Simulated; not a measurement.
# Bands by layer and vacuum level of monolayer AlClO

Aim: the bands that angle-resolved photoemission would see on monolayer AlClO, and the vacuum level.

Calculated with an electronic-structure code; DFT, PBEsol, plane-wave PAW, default files, scalar-relativistic.

### 1. Starting point

Symmetry: Pmmn, No. 59, orthorhombic system. Conventional cell: a = 3.610 Å, b = 3.620 Å, c = 7.670 Å, α = 90.00°, β = 90.00°, γ = 90.00°. Nearest to Cl lie 2 Al at 2.52 Å. Nearest to Al lie 4 O at 1.81 to 2.06 Å and 2 Cl at 2.52 Å. O has 4 Al at 1.81 to 2.06 Å nearest. Farther neighbours and most contacts between anions are not listed.

### 2. The crystal that the slab is cut from

The crystal itself, as given and without relaxation, is the reference for what the surface changes.

Contents of input.yaml:

```yaml
crystal:
  lattice:
    - [3.61, 0.0, 0.0]
    - [0.0, 3.62, 0.0]
    - [0.0, 0.0, 7.67]
  atoms:
    - { symbol: Cl, position: [0.0, 0.0, 0.7] }
    - { symbol: Cl, position: [0.5, 0.5, 0.3] }
    - { symbol: Al, position: [0.5, 0.0, 0.93] }
    - { symbol: Al, position: [0.0, 0.5, 0.07] }
    - { symbol: O, position: [0.0, 0.0, 0.06] }
    - { symbol: O, position: [0.5, 0.5, 0.94] }
kpoints:
  mp_grid: { grid: [6, 6, 4] }
scf:
  occupations: { method: fermi_dirac, width: 0.02 }
  n_extra_bands: 4
hamiltonian:
  xc: pbesol
  pseudopotentials: { kind: paw }
output:
  forces: true
  stress: true
```

On the command line:

```sh
dft run input.yaml --threads 2 --pin off --max-ram 4096MiB --backend cpu --events-out ev --progress --plain --runs-dir out
```

Numbers of over 12 decimals in the logs are rounded to 6 here.

Log:

```text
scf.n_extra_bands = 4 over 16 filled bands (N_el = 32.0): the run solves 20 bands
Engine: dft, x86_64-unknown-linux-gnu
Pseudopotentials: kind: paw
Pseudopotential: Cl, paw, valence charge 7, recommended cutoff 420 eV (normal), Cl.paw
Pseudopotential: Al, paw, valence charge 3, recommended cutoff 420 eV (normal), Al.paw
Pseudopotential: O, paw, valence charge 6, recommended cutoff 420 eV (normal), O.paw
Functional definition: PBEsol
  exchange = pbesol_x
  correlation = pbesol_c
Crystal: 6 atoms, lattice volume = 100.233 Å³
Basis set: ecut = 420 eV, 1945 PW (Γ), exchange–correlation on 50×50×108 points (8 copies of the dense FFT grid, shifted against one another)
Bands: 20, of which v1, the nominal top of the filled ones, is band 16 counted from 1 (15 counted from 0)
Symmetry: 8 space group operations
Space group: Pmmn (ITA 59), of the structure as read, at distance tolerance 4.6e-5 Å
k-points: 48 of 144
Non-local potential: Cl, projectors of the file, l = 0: 2, l = 1: 2, l = 2: 2
Non-local potential: Al, projectors of the file, l = 0: 2, l = 1: 2, l = 2: 1
Non-local potential: O, projectors of the file, l = 0: 2, l = 1: 2, l = 2: 1
PAW form: soft (Blöchl's): semilocal exchange-correlation on the pseudo side does not see the compensation charge
PAW frozen core: Cl, regenerated for the run's functional, and the local potential with it (the file was generated under x = pbe(κ = 0.804, μ = 0.219515), c = pbe(β = 0.066725))
PAW frozen core: Al, regenerated for the run's functional, and the local potential with it (the file was generated under x = pbe(κ = 0.804, μ = 0.219515), c = pbe(β = 0.066725))
PAW frozen core: O, regenerated for the run's functional, and the local potential with it (the file was generated under x = pbe(κ = 0.804, μ = 0.219515), c = pbe(β = 0.066725))
PAW one-centre angular grid: Cl, 110 points (default); XC on 64 Gauss nodes
PAW one-centre angular grid: Al, 110 points (default); XC on 64 Gauss nodes
PAW one-centre angular grid: O, 110 points (default); XC on 64 Gauss nodes
Initial density: superposition of atomic densities (neutral atoms: chi_scale 0, normalization atom), corrected by the library's trained network
Initial wavefunctions: pseudopotential atomic-orbital guess
Functional: x = pbesol(κ = 0.804, μ = 0.123457), c = pbesol(β = 0.046)
SCF iter   1: F=—  HF=-4299.892041 eV  |F-HF|=—  |Δ(HF+E_count)|=         —  Δρ=8.77e-3  dr2=7.30e-2  ethr=1.77e-3  ⟨swp⟩=8.8  Hψ=6011  notcnv=0
preconditioner: auto → none  [insulator: Δε(μ)=3.320 eV  Ē_g=12.770 eV  σ=0.020 eV  W_gap=1.00  n_scr=16 (ndim 8)  ℏωp=21.0 eV  f_vac=0.102  D(μ)=0.00/eV (n_scr^D=0)  ε∞_Penn≈3.7]
SCF iter   2: F=—  HF=-4299.873359 eV  |F-HF|=—  |Δ(HF+E_count)|=   1.87e-2  Δρ=3.53e-3  dr2=8.39e-3  ethr=2.28e-4  ⟨swp⟩=2.4  Hψ=2295  notcnv=0
SCF iter   3: F=—  HF=-4299.871140 eV  |F-HF|=—  |Δ(HF+E_count)|=   2.22e-3  Δρ=9.15e-4  dr2=4.70e-4  ethr=2.62e-5  ⟨swp⟩=2.0  Hψ=1880  notcnv=0
SCF iter   4: F=—  HF=-4299.871241 eV  |F-HF|=—  |Δ(HF+E_count)|=   1.01e-4  Δρ=3.81e-4  dr2=9.90e-5  ethr=1.47e-6  ⟨swp⟩=2.1  Hψ=1504  notcnv=0
SCF iter   5: F=—  HF=-4299.871258 eV  |F-HF|=—  |Δ(HF+E_count)|=   1.68e-5  Δρ=1.15e-4  dr2=3.66e-5  ethr=3.09e-7  ⟨swp⟩=2.1  Hψ=1510  notcnv=0
SCF iter   6: F=—  HF=-4299.871251 eV  |F-HF|=—  |Δ(HF+E_count)|=   7.03e-6  Δρ=2.32e-5  dr2=3.01e-7  ethr=1.14e-7  ⟨swp⟩=2.0  Hψ=1210  notcnv=0
SCF iter   7: F=-4299.871251 eV  HF=-4299.871251 eV  |F-HF|=2.64e-8  |Δ(HF+E_count)|=   2.02e-7  Δρ=5.57e-6  dr2=4.38e-8  ethr=3.13e-10  ⟨swp⟩=5.2  Hψ=4120  notcnv=0
SCF 1 converged in 7 iterations: F = -4299.871251 eV  dr2 = 4.38e-8
  greatest PAW one-centre occupation: 0.906 electrons in one spin orbital (limit 2), on the Cl atom at site 1 (counted from 0), in its partial waves of l = 0
SCF converged after 7 iterations
Free energy (F): -4299.871251 eV
Harris-Foulkes:  -4299.871251 eV  (|F-HF|=2.64e-8)
Internal energy: -4299.871251 eV  (E = F + TS)
E sigma→0 (E₀):  -4299.871251 eV
Fermi energy:    4.859041 eV
--- Per-component energies (eV) ---
  E_band       = -108.022601
  E_kinetic    = 725.422687
  E_local      = -1869.277955  (includes V_loc(G=0)·N_el)
  E_nonlocal   = 171.662462
  E_hartree    = 713.971152
  E_xc         = -437.968373
  E_vxc        = -490.270953  (∫ρ·V_xc dr)
  E_paw        = -2497.832278  (= ΣΔE_a)
  E_vpaw       = -73.498090  (= ΣTr[D̂ρ^β])
  E_aug_tail   = 0.005180  (compensation charges beyond the density's cutoff)
  E_ewald      = -1106.119845
  E_core_change = 0.265718  (= ΣΔE_core)
  E_smearing   = -0.000000  (= −TS)
  E_closure    = -0.000000  (closes the sum)
  Σ components = -4299.871251   (vs F -4299.871251, Δ=0.00e0)
--- Forces (eV/Å), atoms counted from 1 ---
  atom   1  Cl     0.00000000     0.00000000     0.62471700
  atom   2  Cl     0.00000000    -0.00000000    -0.62471700
  atom   3  Al     0.00000000    -0.00000000    -2.73255428
  atom   4  Al     0.00000000     0.00000000     2.73255428
  atom   5  O      0.00000000    -0.00000000    -0.62743738
  atom   6  O      0.00000000     0.00000000     0.62743738
  max |Σ_I F_I| component: 4.44e-16 eV/Å
--- Stress (GPa, compression-positive) ---
      -16.312624       0.000000      -0.000000
        0.000000       2.805605       0.000000
       -0.000000       0.000000      -0.803367
  P = ⅓ Tr σ = -4.7701 GPa (-47.701 kbar)
```

Wall time 5.7 s (2 threads of Intel Xeon Platinum 8375C at 2.90GHz (Ice Lake), shared host); peak memory 0.44 GiB; 8.8 s of CPU time.

Numbers from this step:

| Quantity | Value |
| --- | --- |
| free energy | -4299.8713 eV |
| Fermi energy | 4.859 eV |
| gap by band count | 3.417 eV |
| symmetry operations | 8 |
| pressure | -4.770 GPa |

Forces of up to 2.73 eV/Å remain, so this geometry is not at rest at this level. At -4.8 GPa the cell is away from the equilibrium volume of this level: left free, it would shrink.

### 3. Relaxing the atoms

System of this step: AlClO. The cell holds 6 atoms: 2 Cl, 2 Al and 2 O. Cell: a = 3.610 Å, b = 3.620 Å, c = 19.602 Å, α = 90.0°, β = 90.0°, γ = 90.0°. It derives from AlClO. How the cell was made: sheets cut from a layered crystal; 1 sheet. Regions: L1, 1 atom (1 Cl); L2, 2 atoms (1 O and 1 Al); L3, 2 atoms (1 Al and 1 O); rest, 1 atom (1 Cl). Vacuum lies along c.

Levels and vacuum steps follow bond lengths, so the atoms are relaxed first. A dispersion term is on.

Contents of input.yaml:

```yaml
crystal:
  lattice:
    - [3.61, 0.0, 0.0]
    - [0.0, 3.62, 0.0]
    - [0.0, 0.0, 19.602]
  atoms:
    - { symbol: Cl, position: [0.5, 0.5, 0.617385981] }
    - { symbol: Al, position: [0.0, 0.5, 0.527390062] }
    - { symbol: O, position: [0.0, 0.0, 0.523477196] }
    - { symbol: O, position: [0.5, 0.5, 0.476522804] }
    - { symbol: Al, position: [0.5, 0.0, 0.472609938] }
    - { symbol: Cl, position: [0.0, 0.0, 0.382614019] }
kpoints:
  mp_grid: { grid: [6, 6, 1] }
scf:
  occupations: { method: fermi_dirac, width: 0.02 }
  n_extra_bands: 8
hamiltonian:
  xc: pbesol
  pseudopotentials: { kind: paw }
  dispersion: d3bj
output:
  forces: true
  write_potential: true
  volumetric_format: []
relax:
  f_tol: 0.03
  max_steps: 45
  cell: { fix: [c, alpha, beta] }
```

Log:

```text
[...]
Crystal: 6 atoms, lattice volume = 256.163 Å³
Basis set: ecut = 420 eV, 4957 PW (Γ), exchange–correlation on 50×50×270 points (8 copies of the dense FFT grid, shifted against one another)
Bands: 24, of which v1, the nominal top of the filled ones, is band 16 counted from 1 (15 counted from 0)
Symmetry: 8 space group operations
[...]
k-points: 16 of 36
[...]
SCF iter   1: F=—  HF=-4300.597586 eV  |F-HF|=—  |Δ(HF+E_count)|=         —  Δρ=5.77e-3  dr2=7.74e-2  ethr=1.77e-3  ⟨swp⟩=10.4  Hψ=2774  notcnv=0  defer=2
[...]
SCF iter   7: F=-4300.576289 eV  HF=-4300.576289 eV  |F-HF|=2.91e-10  |Δ(HF+E_count)|=   4.69e-7  Δρ=1.63e-6  dr2=5.43e-9  ethr=3.13e-10  ⟨swp⟩=11.0  Hψ=2789  notcnv=0
SCF 1 converged in 7 iterations: F = -4300.576289 eV  dr2 = 5.43e-9
[...]
relax step   1: F+E_penalty+E_count = -4300.57628918 eV  Δ(F+E_penalty+E_count) = +0.000e0 eV  max|allowed force component| = 2.718e0 eV/Å  Δτ_max = 0.0000 Å  P = -2.239 GPa  Ω = 256.163 Å³  fix = [c, alpha, beta]  reactions: c -0.481 GPa  (7 SCF iters, dr2 threshold 1.00e-7 eV, accepted)
Crystal: 6 atoms, lattice volume = 243.367 Å³
Basis set: ecut = 420 eV, 4723 PW (Γ), exchange–correlation on 50×50×270 points (8 copies of the dense FFT grid, shifted against one another)
[...]
iter 1 solved again at ethr=4.27e-4 eV; its pass at ethr=3.10e-3 eV (dr2=1.37e-1 eV) is discarded
[...]
SCF iter   7: F=-4301.593107 eV  HF=-4301.593107 eV  |F-HF|=2.61e-8  |Δ(HF+E_count)|=   7.79e-7  Δρ=3.92e-6  dr2=3.56e-8  ethr=1.87e-9  ⟨swp⟩=11.2  Hψ=2943  notcnv=0
SCF 2 converged in 7 iterations: F = -4301.593107 eV  dr2 = 3.56e-8
relax step   2: F+E_penalty+E_count = -4301.59310744 eV  Δ(F+E_penalty+E_count) = -1.017e0 eV  max|allowed force component| = 2.119e0 eV/Å  Δτ_max = 0.1213 Å  P = -1.717 GPa  Ω = 243.367 Å³  energy of the carried Pulay correction = +8.607e-3 eV  fix = [c, alpha, beta]  reactions: c -0.242 GPa  (7 SCF iters, dr2 threshold 6.00e-7 eV, accepted)
Crystal: 6 atoms, lattice volume = 230.483 Å³
Basis set: ecut = 420 eV, 4491 PW (Γ), exchange–correlation on 50×50×270 points (8 copies of the dense FFT grid, shifted against one another)
[...]
SCF iter   7: F=-4302.212639 eV  HF=-4302.212639 eV  |F-HF|=1.25e-8  |Δ(HF+E_count)|=   3.64e-6  Δρ=9.85e-6  dr2=2.57e-7  ethr=1.87e-9  ⟨swp⟩=10.1  Hψ=3233  notcnv=0
SCF 3 converged in 7 iterations: F = -4302.212639 eV  dr2 = 2.57e-7
[...]
relax step   3: F+E_penalty+E_count = -4302.21263914 eV  Δ(F+E_penalty+E_count) = -6.195e-1 eV  max|allowed force component| = 1.473e0 eV/Å  Δτ_max = 0.1832 Å  P = +0.269 GPa  Ω = 230.483 Å³  energy of the carried Pulay correction = +1.773e-2 eV  fix = [c, alpha, beta]  reactions: c +3.223 GPa  (7 SCF iters, dr2 threshold 6.00e-7 eV, accepted)
[...]
relax step   4: F+E_penalty+E_count = -4302.45755656 eV  Δ(F+E_penalty+E_count) = -2.449e-1 eV  max|allowed force component| = 4.305e-1 eV/Å  Δτ_max = 0.1948 Å  P = -0.973 GPa  Ω = 222.467 Å³  energy of the carried Pulay correction = +2.366e-2 eV  fix = [c, alpha, beta]  reactions: c -1.697 GPa  (7 SCF iters, dr2 threshold 6.00e-7 eV, accepted)
[...]
relax step   5: F+E_penalty+E_count = -4302.48844274 eV  Δ(F+E_penalty+E_count) = -3.089e-2 eV  max|allowed force component| = 1.972e-1 eV/Å  Δτ_max = 0.0518 Å  P = +0.513 GPa  Ω = 219.880 Å³  energy of the carried Pulay correction = +2.561e-2 eV  fix = [c, alpha, beta]  reactions: c +0.172 GPa  (6 SCF iters, dr2 threshold 6.00e-7 eV, accepted)
[...]
relax step   6: F+E_penalty+E_count = -4302.49386762 eV  Δ(F+E_penalty+E_count) = -5.425e-3 eV  max|allowed force component| = 4.090e-2 eV/Å  Δτ_max = 0.0028 Å  P = -0.020 GPa  Ω = 222.301 Å³  energy of the carried Pulay correction = +2.378e-2 eV  fix = [c, alpha, beta]  reactions: c +0.036 GPa  (6 SCF iters, dr2 threshold 6.00e-7 eV, accepted)
[...]
relax step   7: F+E_penalty+E_count = -4302.49439481 eV  Δ(F+E_penalty+E_count) = -5.272e-4 eV  max|allowed force component| = 6.188e-4 eV/Å  Δτ_max = 0.0033 Å  P = +0.016 GPa  Ω = 222.028 Å³  energy of the carried Pulay correction = +2.399e-2 eV  fix = [c, alpha, beta]  reactions: c +0.043 GPa  (5 SCF iters, dr2 threshold 1.05e-7 eV, accepted)
[...]
relax step   8: F+E_penalty+E_count = -4302.48639983 eV  Δ(F+E_penalty+E_count) = +7.995e-3 eV  max|allowed force component| = 1.115e-3 eV/Å  Δτ_max = 0.0000 Å  P = -0.057 GPa  Ω = 222.028 Å³  fix = [c, alpha, beta]  reactions: c -0.011 GPa  stress off target by 1.01e-1 GPa on what of the cell is left free  SCF on the basis re-selected at this cell (its energy is not comparable with the rows above)  (7 SCF iters)
[...]
relax step   9: F+E_penalty+E_count = -4302.48676498 eV  Δ(F+E_penalty+E_count) = -3.651e-4 eV  max|allowed force component| = 9.925e-3 eV/Å  Δτ_max = 0.0014 Å  P = +0.008 GPa  Ω = 221.644 Å³  energy of the carried Pulay correction = +2.963e-4 eV  fix = [c, alpha, beta]  reactions: c -0.009 GPa  (5 SCF iters, dr2 threshold 2.55e-8 eV, accepted)
[...]
SCF iter   1: F=—  HF=-4302.486440 eV  |F-HF|=—  |Δ(HF+E_count)|=         —  Δρ=9.00e-6  dr2=2.67e-8  ethr=3.67e-7  ⟨swp⟩=5.1  Hψ=4444  notcnv=0
eigensolver tolerance schedule: the retry pair's looser diagonalisation over-reported the residual by 4395.74 of it (diagonalisation noise at 1.08 of the residual, at the tolerance the schedule requests for it); recorded, not acted on — ethr = c·dr2/N_el stays at c = 1.0e-1
[...]
SCF iter   2: F=—  HF=-4302.486404 eV  |F-HF|=—  |Δ(HF+E_count)|=   3.62e-5  Δρ=4.45e-6  dr2=1.10e-8  ethr=8.34e-11  ⟨swp⟩=3.8  Hψ=1029  notcnv=0
[...]
SCF iter   5: F=-4302.486404 eV  HF=-4302.486404 eV  |F-HF|=2.36e-11  |Δ(HF+E_count)|=  1.55e-11  Δρ=8.47e-8  dr2=1.23e-11  ethr=1.00e-12  ⟨swp⟩=10.4  Hψ=2268  notcnv=0
SCF 10 converged in 5 iterations: F = -4302.486404 eV  dr2 = 1.23e-11
relax step  10: F+E_penalty+E_count = -4302.48640388 eV  Δ(F+E_penalty+E_count) = +3.611e-4 eV  max|allowed force component| = 9.932e-3 eV/Å  Δτ_max = 0.0000 Å  P = +0.006 GPa  Ω = 221.644 Å³  fix = [c, alpha, beta]  reactions: c -0.010 GPa  stress off target by 2.50e-2 GPa on what of the cell is left free  SCF on the basis re-selected at this cell (its energy is not comparable with the rows above)  (5 SCF iters)
[...]
WARN: The output density's exchange-correlation potential varies sharply where the density is thin. Do not read a vacuum level from v_tot or v_xc, or from such a field of the output density. On a cell that repeats whose density bears no net charge and no dipole along the vacuum's axis use v_es (v_loc + v_h of the components); under efield.dipole_correction with no amplitude use v_es + v_field, which holds any externa [...]
SCF converged after 5 iterations
Free energy (F): -4302.486404 eV
[...]
Internal energy: -4302.486404 eV  (E = F + TS)
E sigma→0 (E₀):  -4302.486404 eV
Fermi energy:    -0.179636 eV
[...]
--- Forces (eV/Å), atoms counted from 1 ---
  atom   1  Cl     0.00000000     0.00000000     0.00062690
  atom   2  Al     0.00000000    -0.00000000    -0.00004890
  atom   3  O      0.00000000    -0.00000000    -0.00993223
  atom   4  O      0.00000000     0.00000000     0.00993223
  atom   5  Al     0.00000000     0.00000000     0.00004890
  atom   6  Cl     0.00000000    -0.00000000    -0.00062690
  max |Σ_I F_I| component: 5.42e-19 eV/Å
--- Stress (GPa, compression-positive) ---
        0.024957       0.000000      -0.000000
        0.000000       0.002016      -0.000000
       -0.000000      -0.000000      -0.010367
  P = ⅓ Tr σ = 0.0055 GPa (0.055 kbar)
--- Band table (eV; the first three rows and the last of 16) ---
  k-point 0: bands = [... 12 lower, -3.6435, -3.5760, -3.3937, -3.3759, 2.8001, 3.7114, 4.2119, 4.4830, ... 4 higher]
  k-point 1: bands = [... 12 lower, -3.9861, -3.6414, -3.4379, -3.3609, 3.3292, 3.9832, 4.6459, 4.6656, ... 4 higher]
  k-point 2: bands = [... 12 lower, -4.1801, -3.7970, -3.4180, -3.3401, 4.3452, 4.5217, 4.5465, 5.4378, ... 4 higher]
  k-point 15: bands = [... 12 lower, -4.2205, -4.2205, -3.9642, -3.9642, 4.1179, 4.1179, 4.4382, 4.4382, ... 4 higher]
--- Relaxed structure (8 steps of the walk, 8 accepted, 2 SCFs on fresh bases) ---
  F+E_penalty+E_count = -4302.48640388 eV   max|allowed force component| = 9.932e-3 eV/Å   (the final SCF, on the basis selected at the relaxed cell)
  cell:  # Å, volume = 221.6436 Å³
    - [3.122137, 0.0, 0.0]
    - [0.0, 3.621620, 0.0]
    - [0.0, 0.0, 19.602]
  atoms:
    - { symbol: Cl, position: [0.5, 0.500000, 0.627481] }
    - { symbol: Al, position: [0, 0.500000, 0.542030] }
    - { symbol: O, position: [0, 0, 0.519948] }
    - { symbol: O, position: [0.5, 0.500000, 0.480052] }
    - { symbol: Al, position: [0.5, 0, 0.457970] }
    - { symbol: Cl, position: [0, 0, 0.372519] }
```

Elapsed: 55 s, on 2 threads; peak memory 0.57 GiB; 93 s of CPU time.

Relaxation path:

```tsv
step	energy less that of the first step (eV)	largest force component (eV/Å)	pressure (GPa)	volume (Å³)
1	0.0000	2.7179	-2.24	256.16
2	-1.0168	2.1195	-1.72	243.37
3	-1.6364	1.4735	0.27	230.48
4	-1.8813	0.4305	-0.97	222.47
5	-1.9122	0.1972	0.51	219.88
6	-1.9176	0.0409	-0.02	222.30
7	-1.9181	0.0006	0.02	222.03
8*	-1.9101	0.0011	-0.06	222.03
9	-1.9105	0.0099	0.01	221.64
10*	-1.9101	0.0099	0.01	221.64
```

Relaxation steps marked * repeat the geometry before them on a plane-wave basis chosen anew for their cell, so energy and pressure can jump there.

Forces are held to the 8 operations that the run works with; a distortion that breaks them can't arise in this run.

```tsv
cell as run	before	after	change
a (Å)	3.610	3.122	-13.5 %
b (Å)	3.620	3.622	+0.0 %
```

The atoms that moved most (Å, along periodic axes as changes of fractional coordinates times the final cell, across vacuum about the mean position):

```tsv
atom	dx	dy	dz	length
Al2	0.000	0.000	0.287	0.287
Al5	0.000	0.000	-0.287	0.287
Cl1	0.000	0.000	0.198	0.198
Cl6	0.000	0.000	-0.198	0.198
O3	0.000	0.000	-0.069	0.069
O4	0.000	0.000	0.069	0.069
```

Final coordinates:

```xyz
6
Lattice="3.1221 0.0000 0.0000 0.0000 3.6216 0.0000 0.0000 0.0000 19.6020" Properties=species:S:1:pos:R:3
Cl    1.5611    1.8108   12.2999
Al    0.0000    1.8108   10.6249
O     0.0000    0.0000   10.1920
O     1.5611    1.8108    9.4100
Al    1.5611    0.0000    8.9771
Cl    0.0000    0.0000    7.3021
```

A gap read on the k-mesh alone can miss the band edges.

This step gave:

```
free energy                                                         : -4302.4864 eV
Fermi energy                                                        : -0.1796 eV
pressure                                                            : 0.005535 GPa
gap on the k-mesh                                                   : 5.973 eV
ionisation potential, upper face                                    : 7.827 eV
upper vacuum level less the lowest empty level (Kohn–Sham affinity) : 1.854 eV
ionisation potential, lower face                                    : 7.827 eV
```

The relaxation ends with a largest force component of 0.0099 eV/Å.

(Continued in part 2 of 3.)

[Logs are printed without paths, hosts, clocks, repeated set-up lines and the standing remarks that a program may print on its own settings, such as how far it seeks lower states.]

[Hosts, paths, dates, database ids (printed as entryN), source tags and the programs' standing remarks are cut or masked in the printed files.]

[Maps of the electrostatic potential energy from the program leave out the sawtooth potential of an applied field or a dipole correction, so their vacuum need not be flat; work functions include it.]
